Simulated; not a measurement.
Entries from a set of simulations; values are calculated unless marked as measured.

NaF (Villiaumite, Fm-3m): the cell at rest. It takes space group Fm-3m (No. 225, cubic). The conventional cell has a = 4.629 Å, b = 4.629 Å, c = 4.629 Å, α = 90.00°, β = 90.00°, γ = 90.00°. Nearest to Na lie 6 F at 2.31 Å. F has 6 Na at 2.31 Å nearest. Farther neighbours and most contacts between anions are not listed. The calculation used DFT PBEsol, scalar-relativistic, plane waves, PAW, with cutoff 420 eV, 8×8×8 k-mesh, fixed occupations in one of its runs. The space group after relaxation (within 0.01 Å) is Fm-3m, the lattice constant a is 4.629 Å and the lattice constant b is 4.629 Å. The lattice constant c is 4.629 Å and the volume per atom is 12.4 Å³. The gap on the k-mesh is 6.20 eV. It took 3 runs, 3.3 s in all on 4 threads of Arm Neoverse V1, shared host (the runs of this entry). The forces vanish by symmetry and the pressure is -0.004 GPa, within the tolerances set. The cell now holds 12.40 Å³/atom. The relaxation keeps the symmetry of its start, so it says nothing on stability against lower symmetry.

```xyz
2
Lattice="0.0000 2.3146 2.3146 2.3146 0.0000 2.3146 2.3146 2.3146 0.0000" Properties=species:S:1:pos:R:3 pbc="T T T"
Na    0.0000    0.0000    0.0000
F     2.3146    2.3146    2.3146
```

[Logs are printed without paths, hosts, clocks, repeated set-up lines and the standing remarks that a program may print on its own settings, such as how far it seeks lower states.]

[Hosts, paths, dates, database ids (printed as entryN), source tags and the programs' standing remarks are cut or masked in the printed files.]
